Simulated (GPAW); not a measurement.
# How the form of the self-energy moves the gap of Cu2O (Cuprite)

Wanted: the gap of Cu2O (Cuprite) under several approximations, with cost.

Method: PBE and many-body steps on it, plane waves, in GPAW 26.7.0.

This is a report of a sequence of runs, with most program output left out.

The database entry behind the starting cell differs from later determinations by our own check (0.1 to 0.3 % short, probably kX units), so it need not match the best structure at ambient conditions.

## (1) Starting point

Symmetry: Pn-3m, No. 224, cubic system. The conventional cell has a = 4.260 Å, b = 4.260 Å, c = 4.260 Å, α = 90.00°, β = 90.00°, γ = 90.00°. Nearest to Cu lie 2 O at 1.84 Å. Nearest to O lie 4 Cu at 1.84 Å. Farther neighbours and most contacts between anions are not listed.

Coordinates:

```
Cu O
1.0
     4.26000    0.00000    0.00000
     0.00000    4.26000    0.00000
     0.00000    0.00000    4.26000
Cu O
4 2
Direct
  0.25000 0.25000 0.25000
  0.25000 0.75000 0.75000
  0.75000 0.75000 0.25000
  0.75000 0.25000 0.75000
  0.00000 0.00000 0.00000
  0.50000 0.50000 0.50000
```

The cell and positions come from the Crystallography Open Database and are kept as given unless a step says otherwise.

## (2) Empty states on the mesh, 4×4×4 mesh, 332 bands

This step: GPAW 26.7.0; DFT, PBE, plane waves, PAW.

The sums over transitions need many empty states on a uniform mesh; this step solves for them.

run.py reads:

```python
import json
import numpy as np
from gpaw.mpi import world
from gpaw import GPAW

calc = GPAW('gs.gpw').fixed_density(kpts={'size': (4, 4, 4), 'gamma': True},
    parallel={'domain': 1, 'band': 1},
    txt='nscf.txt')
calc.diagonalize_full_hamiltonian(nbands=332)
calc.write('full.gpw', mode='all')
res = {}
kpts = calc.get_ibz_k_points()
res['kpts'] = kpts
res['eigenvalues'] = [calc.get_eigenvalues(kpt=k) for k in range(len(kpts))]
res['n_electrons'] = calc.get_number_of_electrons()

if world.rank == 0:
    with open('result.json', 'w') as f:
        json.dump(res, f, default=lambda x: x.tolist())
```

The run is started by

```
$ mpirun -n 4 gpaw python run.py
```

Run time: 20 s. Hardware: 4 MPI ranks of AMD EPYC 9R45, shared host; peak memory 2.9 GiB; 81 s of CPU time.

This step gave:

| Property | Result |
| --- | --- |
| gap | 0.5438 eV |
| k of the valence top | 0, 0, 0 |
| k of the conduction bottom | 0, 0, 0 |
| least direct gap | 0.5438 eV |
| k points computed | 10 |
| lowest point of the top converged band, above the valence top | 133.0171 eV |

On this mesh the gap is 0.544 eV.

## (3) G0W0, Godby-Needs plasmon pole

Now the one-shot GW correction: screening in the RPA, then the self-energy of the levels asked for.

This step: G0W0 with a vertex from the rALDA kernel on PBE, plane waves, PAW.

run.py reads:

```python
import json
import numpy as np
from gpaw.mpi import world
from gpaw.response.g0w0 import G0W0

gw = G0W0('full.gpw',
    filename='gw',
    kpts=[0],
    bands=(26, 30),
    ecut=150,
    nbands=322,
    integrate_gamma='WS',
    ppa=True,
    xc='rALDA',
    fxc_mode=None,
    fxc_modes=['GWP', 'GWS', 'GWG'],
    do_GW_too=True)
gw.calculate()
res = {mode: {k: v for k, v in r.items() if k != 'sigma_eskwn'}
       for mode, r in gw.all_results.items()}

if world.rank == 0:
    with open('result.json', 'w') as f:
        json.dump(res, f, default=lambda x: x.tolist())
```

The run is started by

```
$ mpirun -n 4 gpaw python run.py
```

Run time: 10 min. Hardware: 4 MPI ranks; peak memory 8.1 GiB.

This step gave:

```yaml
gap_with_the_vertex_in_the_polarisability: 0.9748 eV
gap_with_the_vertex_in_the_self_energy: 1.524 eV
gap_with_the_vertex_in_both: 1.420 eV
g0w0_gap_on_the_points_computed: 1.270 eV
least_direct_g0w0_gap_on_the_computed_points: 1.270 eV
z_at_the_valence_top: 0.7139
z_at_the_conduction_bottom: 0.8079
starting_gap_on_the_mesh: 0.5438 eV
k_of_the_valence_top: 0, 0, 0
k_of_the_conduction_bottom: 0, 0, 0
```

The gap on the mesh goes from 0.54 eV to 1.27 eV, a correction of +0.73 eV.

## (4) G0W0 with rALDA vertex

run.py, as its differences from that of step 3:

```diff
@@ -9,4 +9,4 @@
     bands=(26, 30),
-    ecut=150,
-    nbands=322,
+    ecut=90,
+    nbands=149,
     integrate_gamma='WS',
@@ -14,5 +14,3 @@
     xc='rALDA',
-    fxc_mode=None,
-    fxc_modes=['GWP', 'GWS', 'GWG'],
-    do_GW_too=True)
+    fxc_mode='GWG')
 gw.calculate()
```

The run is started by

```
$ mpirun -n 4 gpaw python run.py
```

It took 1.9 min on 4 MPI ranks; peak memory 3.5 GiB.

This step gave:

| Item | Value |
| --- | --- |
| quasiparticle gap on the points computed | 1.414 eV |
| least direct quasiparticle gap on the computed points | 1.414 eV |
| Z at the valence top | 0.7165 |
| Z at the conduction bottom | 0.7296 |
| starting gap on the mesh | 0.5438 eV |
| k of the valence top | 0, 0, 0 |
| k of the conduction bottom | 0, 0, 0 |

Against G0W0 in GPAW (4×4×4 mesh, 322 bands, screening to 150 eV, Godby-Needs plasmon pole), the gap moves by +0.143 eV.

## (5) Side by side

Times are wall times on 4 MPI ranks of AMD EPYC 9R45, shared host, good to a factor of about two.

```csv
run,mesh,bands,screening cutoff (eV),DFT gap (eV),gap on the mesh (eV),direct (eV),time
"G0W0, Godby-Needs plasmon pole",4×4×4,322,150,0.544,1.270,1.270,10 min
G0W0 with rALDA vertex,4×4×4,149,90,0.544,1.414,1.414,1.9 min
```

## (6) Summary of results

```yaml
g0w0_godby_needs_plasmon_pole: 1.270 eV
g0w0_with_ralda_vertex: 1.414 eV
known_limits: not at the basis limit; d shell near the gap, gap tends to lie low; coarse k mesh
```

What this shows: G0W0 with rALDA vertex: +0.143 eV against G0W0, Godby-Needs plasmon pole, at other bands or cutoff, so not like for like. With the rALDA kernel as a vertex the gap is 0.97 eV (in the polarisability), 1.52 eV (in the self-energy) and 1.42 eV (in both), against 1.27 eV without. Bands and cutoff are finite, so the gap is not at the basis limit. The miss can reach some tenths of an eV and take either sign; the mesh is an error of its own. These stock PAW sets were not made for GW. In the G0W0 runs levels were corrected at 1 k point alone, so a gap called «on the mesh» is the least over those, and an edge elsewhere would be missed. The 4×4×4 mesh is coarse for this cell, which bears on the long-range parts of exchange and screening. A d shell, filled or nearly so, lies near the gap. One-shot GW converges very slowly in bands there, not always from below, and on a semilocal start the gap tends to come out low; starts rich in exact exchange can overshoot instead.

[Paths, hosts, dates, memory and timing lines, banners, echoed tables and standing remarks are left out of the program output.]

[Logs are printed without paths, hosts, clocks, repeated set-up lines and the standing remarks that a program may print on its own settings, such as how far it seeks lower states.]

[Runs of the session that timed out or met a known fault of the program may be left out.]

[Hosts, paths, dates, database ids (printed as entryN), source tags and the programs' standing remarks are cut or masked in the printed files.]
